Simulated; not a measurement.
# ScBi (Fm-3m): Grüneisen parameters, part 2 of 2

Does ScBi (Fm-3m) expand much on heating, by its phonons?

DFT PBEsol, scalar-relativistic, plane waves, PAW; PAW set soft_1.

So far, highest frequency on the path or at a solved wavevector (cm⁻¹): step 2 (response at finite wavevector) 224; step 4 (phonons at the other volume, volume ratio 0.97) 233.

**5. Relaxing at another volume, volume ratio 1.03**

The volume is scaled by 1.03 and held; symmetry leaves nothing to relax, so this is a single point. The modes can then be followed against volume.

Input file input.yaml:

```yaml
crystal:
  lattice:
    - [0.0, 2.9998135477, 2.9998135477]
    - [2.9998135477, 0.0, 2.9998135477]
    - [2.9998135477, 2.9998135477, 0.0]
  atoms:
    - { symbol: Sc, position: [0.5, 0.5, 0.5] }
    - { symbol: Bi, position: [0.0, 0.0, 0.0] }
kpoints:
  mp_grid: { grid: [12, 12, 12] }
hamiltonian:
  xc: pbesol
  pseudopotentials: { kind: paw, paw: { folder: soft_1 }, xc_functional: pbe }
scf:
  occupations: { method: methfessel_paxton, width: 0.2 }
output:
  forces: true
  stress: true
  eigenvalues: true
  write_density: true
  write_potential: true
  elf: true
  volumetric_format: npy
```

On the command line:

```bash
> dft run input.yaml --threads 4 --pin off --max-ram 10240MiB --backend cpu --events-out ev --progress --plain --runs-dir out
```

Numbers of over 12 decimals in the logs are rounded to 6 here.

The log of the run:

```text
[...]
Crystal: 2 atoms, lattice volume = 53.990 Å³
Basis set: ecut = 420 eV, 1067 PW (Γ), exchange–correlation on 60×60×60 points (8 copies of the dense FFT grid, shifted against one another)
Bands: 17, of which v1, the nominal top of the filled ones, is band 13 counted from 1 (12 counted from 0)
Symmetry: 48 space group operations
[...]
k-points: 72 of 1728
[...]
--- Band table (eV; the first three rows and the last of 72) ---
  k-point 0: bands = [... 9 lower, -0.9404, 11.4558, 11.4558, 11.4558, 11.8595, 11.8595, 12.0178, 12.0178]
  k-point 1: bands = [... 9 lower, -0.8746, 10.7453, 11.0913, 11.0913, 11.5895, 11.5895, 11.9563, 12.7583]
  k-point 2: bands = [... 9 lower, -0.6849, 9.4513, 10.4340, 10.4340, 11.7031, 11.7031, 11.9635, 13.6020]
  k-point 71: bands = [... 9 lower, 0.4897, 7.8779, 7.8779, 8.4350, 12.3110, 12.3110, 12.6120, 12.7206]
[key lines of the parts left out:]
SCF converged after 8 iterations
Free energy (F): -14357.297766 eV
Fermi energy:    10.756061 eV
P = ⅓ Tr σ = -1.7989 GPa (-17.989 kbar)
```

Run time: 1.5 s. Hardware: 4 threads of Arm Neoverse V1, shared host; peak memory 0.39 GiB.

This step gave:

```yaml
pressure: -1.799 GPa
volume_per_atom: 26.99 Å³
```

The run ends at a pressure of -1.80 GPa.

**6. Phonons at the other volume, volume ratio 1.03**

The phonons are repeated at this volume on the same k and q meshes.

input.yaml, the sections that differ from step 5:

```yaml
output:
  eigenvalues: true
phonons:
  method: dfpt
  qmesh: [4, 4, 4]
  temperatures: { t_max: 1000, t_step: 50 }
  qpath:
    path:
      - [[0.0, 0.0, 0.0], [0.5, 0.0, 0.5], [0.625, 0.25, 0.625]]
      - [[0.375, 0.375, 0.75], [0.0, 0.0, 0.0], [0.5, 0.5, 0.5], [0.5, 0.25, 0.75], [0.5, 0.0, 0.5]]
    npoints: 10
# crystal, kpoints, hamiltonian, scf: as in step 5
```

The log of the run:

```text
[...]
Crystal: 2 atoms, lattice volume = 53.990 Å³
Basis set: ecut = 420 eV, 1067 PW (Γ), exchange–correlation on 60×60×60 points (8 copies of the dense FFT grid, shifted against one another)
Bands: 17, of which v1, the nominal top of the filled ones, is band 13 counted from 1 (12 counted from 0)
Symmetry: 48 space group operations
k-points: 72 of 1728
[...]
k-point 71: bands = [... 9 lower, 0.4897, 7.8779, 7.8779, 8.4350, 12.3110, 12.3110, 12.6121, 12.7207]
[...]
ASR residual: 4.439e-5 → 0.000e0 eV/Å²; symmetrization residual: 1.557e-6 eV/Å²
  ASR residual per site (eV/Å²): 4.59e-6 4.44e-5
  Γ frequencies (cm⁻¹): 0.00 0.00 0.00 183.59 183.59 183.59
--- Phonons (arbitrary-q DFPT): 8 irreducible q on the 4×4×4 mesh ---
[...]
interpolated dispersion: 62 rows × 6 modes
[...]
[key lines of the parts left out:]
SCF converged after 10 iterations
Free energy (F): -14357.297766 eV
Fermi energy:    10.756071 eV
```

It took 5.9 min on 4 threads; peak memory 3.7 GiB; 23 min of CPU time.

Numbers from this step:

- sum-rule residual before enforcement: 4.44e-5 eV/Å²
- highest frequency on the path or at a solved wavevector: 215.2 cm⁻¹
- mean frequency: 122.7 cm⁻¹
- Debye temperature (second moment): 251 K
- logarithmic mean frequency: 107.5 cm⁻¹
- highest optical mode at the zone centre (no LO-TO term): 183.6 cm⁻¹
- lowest optical zone-centre mode: 183.6 cm⁻¹
- lowest mode on the q mesh (acoustic modes at Γ apart): 36.31 cm⁻¹
- zero-point energy per atom: 22.83 meV
- heat capacity at 300 K: 24.09 J/(mol atoms K)
- vibrational entropy at 300 K: 41.89 J/(mol atoms K)
- edges of the widest gap between branches, on path and mesh: 101.3, 147.9 cm⁻¹

Frequencies (cm⁻¹) solved at each irreducible wavevector; negative means imaginary. Frequencies by wavevector, by row:

```
q in reciprocal lattice units  star  mode 1  mode 2  mode 3  mode 4  mode 5  mode 6
                        0 0 0     1       0       0       0   183.6   183.6   183.6
                     0 0 0.25     8    53.9    53.9    71.9   167.3   167.3   199.6
                     0 0 -0.5     4    85.5    85.5   101.3   147.9   147.9   215.2
                  0 0.25 0.25     6    36.3    36.3    90.7   165.7   184.1   184.1
                  0 0.25 -0.5    24    67.7    74.4    75.4   165.1   169.8   197.1
                 0 0.25 -0.25    12    45.5    85.6      97   148.4   184.8   193.4
                  0 -0.5 -0.5     3    46.6    49.3    49.3   175.5   175.5   181.2
              0.25 -0.5 -0.25     6    50.6    50.6    93.6   177.1   182.5   182.5
```

The highest optical mode at the zone centre (no LO-TO term) is 183.6 cm⁻¹, -11.3 cm⁻¹ against the base run.

**7. Grüneisen parameters**

The Grüneisen parameter of a mode is minus the logarithmic change of its frequency with volume, −d ln ω / d ln V; weighted by heat capacity it gives the expansion.

Numbers from this step:

| Item | Value |
| --- | --- |
| bulk modulus | 64.7 GPa |

The phonon branches at the labelled points (cm⁻¹):

```csv
point,branch 1,branch 2,branch 3,branch 4,branch 5,branch 6
Γ,0,0,0,195,195,195
halfway,36,36,95,176,195,195
X,45,50,50,187,187,194
halfway,47,58,60,184,193,194
U,49,74,80,175,195,202
jump to K,49,74,80,175,195,202
halfway,40,76,90,166,196,200
Γ,0,0,0,195,195,195
halfway,57,57,75,178,178,208
L,90,90,106,159,159,224
halfway,75,76,97,168,182,212
W,50,50,98,188,195,195
halfway,48,50,77,188,191,194
X,45,50,50,187,187,194
```

The same for volume x 0.97:

```csv
point,branch 1,branch 2,branch 3,branch 4,branch 5,branch 6
Γ,0,0,0,207,207,207
X,43,50,50,200,200,207
U,48,77,83,187,208,213
K,48,77,83,187,208,213
Γ,0,0,0,207,207,207
L,94,94,110,170,170,233
W,50,50,102,199,208,208
X,43,50,50,200,200,207
```

The same for volume x 1.03:

```csv
point,branch 1,branch 2,branch 3,branch 4,branch 5,branch 6
Γ,0,0,0,184,184,184
X,47,49,49,176,176,181
U,50,71,78,163,182,191
K,50,71,78,163,182,191
Γ,0,0,0,184,184,184
L,86,86,101,148,148,215
W,51,51,94,177,182,182
X,47,49,49,176,176,181
```

The first set of phonon branches as a text plot (rows in cm⁻¹):

```
    228 |                                        *
    219 |                                     *** ****
    209 |                  **               **        ***
    199 |********       ********************             *****
    189 | ***    *******            **  ***            **********
    180 |    *****     ***        **       **        ** *
    170 |                 **    **           **     * **
    160 |                   ****               *******
    151 |
    141 |
    131 |
    121 |
    112 |
    102 |                   ****               ******* ****
     92 |      **          **** *             * ****  *    **
     83 |    **  *        **   *             * *    **       *
     73 |   *     **     **     **          * *       **      *
     63 |              **        ***       * *          *
     53 |           ****  **      **      * *            ********
     44 |  *    **** *****  *****   *      *                  ***
     34 |    ***                 *  *    **
     24 | * *                     ****   *
     15 | **                         *  *
      5 |*                            **
         Γ           X  U|K            Γ         L        W     X
```

Mode Grueneisen parameter -dln(w)/dln(V), modes matched by rank; at Γ the acoustic branches take the value of a neighbouring point of the path. Mode grüneisen parameters along the path, in :

| point | branch 1 | branch 2 | branch 3 | branch 4 | branch 5 | branch 6 |
| --- | --- | --- | --- | --- | --- | --- |
| Γ | -0.17 | -0.17 | 2.06 | 1.97 | 1.97 | 1.97 |
| halfway | 0.09 | 0.09 | 1.56 | 1.93 | 1.96 | 1.96 |
| X | -1.26 | 0.40 | 0.40 | 2.14 | 2.14 | 2.25 |
| halfway | -0.97 | 0.81 | 0.72 | 2.17 | 2.02 | 2.23 |
| U | -0.55 | 1.29 | 1.10 | 2.25 | 2.20 | 1.84 |
| jump to K | -0.55 | 1.29 | 1.10 | 2.25 | 2.20 | 1.84 |
| halfway | -0.21 | 2.00 | 1.55 | 2.27 | 1.93 | 1.48 |
| Γ | -0.16 | 2.29 | 1.50 | 1.97 | 1.97 | 1.97 |
| halfway | 1.90 | 1.90 | 1.34 | 2.09 | 2.09 | 1.35 |
| L | 1.67 | 1.67 | 1.37 | 2.36 | 2.36 | 1.34 |
| halfway | 1.11 | 1.15 | 1.51 | 2.30 | 2.20 | 1.64 |
| W | -0.20 | -0.20 | 1.50 | 1.91 | 2.14 | 2.14 |
| halfway | -0.77 | 0.13 | 1.26 | 2.02 | 2.12 | 2.22 |
| X | -1.26 | 0.40 | 0.40 | 2.14 | 2.14 | 2.25 |

The mode Grüneisen parameters as a text plot (rows in , shown from -1.2 to 2.4 only):

```
   2.29 |        ***********   ** ******       *********      ***
   2.14 |       * ***********    ***        ***       ***********
   1.99 |*********     **    ****   ********             * ****
   1.84 |  ****          **    * *** *  ** ****         * *
   1.69 |                  ****     *     *    ****   **
   1.54 |      *            ************   *       *********
   1.39 |                  ****             **********      **
   1.24 |       *        ***             *** ***     *
   1.09 |               ***             *             *       *
   0.94 |        *      *                              *
   0.79 |              *                                       *
   0.64 |                                               *
   0.49 |         **  *                                         *
   0.34 |         ****                                         **
   0.19 |       **                                            *
   0.04 |   ****                                         *  **
  -0.11 |***                      ******                 * *
  -0.26 |                   ******                        **
  -0.41 |           *      *                                *
  -0.56 |                **                                  *
  -0.71 |               *
  -0.86 |                                                     *
  -1.01 |              *
  -1.16 |             *                                        *
         Γ           X  U|K            Γ         L        W     X
```

(dS/dlnV)/C_V. The thermodynamic Grueneisen parameter by temperature:

| temperature (K) | thermodynamic Grueneisen parameter |
| --- | --- |
| 50 | 1.15 |
| 100 | 1.41 |
| 150 | 1.47 |
| 200 | 1.50 |
| 250 | 1.51 |
| 300 | 1.51 |
| 350 | 1.52 |
| 400 | 1.52 |
| 450 | 1.52 |
| 500 | 1.52 |
| 550 | 1.52 |
| 600 | 1.52 |
| 650 | 1.52 |
| 700 | 1.52 |
| 750 | 1.52 |
| 800 | 1.52 |
| 850 | 1.53 |
| 900 | 1.53 |
| 950 | 1.53 |
| 1000 | 1.53 |

Gamma C_V/(B V) at the static volume. The volume expansion by temperature:

```csv
temperature (K),volume expansion (1e-6/K)
50,11.9
100,25.4
150,31.1
200,33.6
250,34.9
300,35.6
350,36.0
400,36.3
450,36.5
500,36.7
550,36.8
600,36.9
650,36.9
700,37.0
750,37.0
800,37.0
850,37.1
900,37.1
950,37.1
1000,37.1
```

**8. What came out**

```json
{
  "bulk modulus": "64.7 GPa",
  "thermodynamic Grüneisen parameter at 300 K": "1.514",
  "volume expansion at 300 K, estimated": "35.57 × 10⁻⁶ K⁻¹"
}
```

By this estimate the volume grows by 35.6 × 10⁻⁶ per kelvin at 300 K. The highest optical mode at Γ goes from 207 to 184 cm⁻¹ as the cell grows, a Grüneisen parameter of 1.96. Mode parameters on the path run from -1.3 to 2.4, with a median of 1.8. Modes with negative values stiffen as the cell grows and pull against the expansion. Branches are matched by rank, so values near crossings are rough. The expansion is the Grüneisen estimate at the static volume, with the static bulk modulus. With no gap, or one that is small against the smearing, the frequencies hang on the k mesh and the smearing, most of all near Kohn anomalies. Spin-orbit coupling is left out, which can matter for the heavy elements here. The PAW files were made for PBE and serve the other functionals too.

[Logs are printed without paths, hosts, clocks, repeated set-up lines and the standing remarks that a program may print on its own settings, such as how far it seeks lower states.]

[Hosts, paths, dates, database ids (printed as entryN), source tags and the programs' standing remarks are cut or masked in the printed files.]
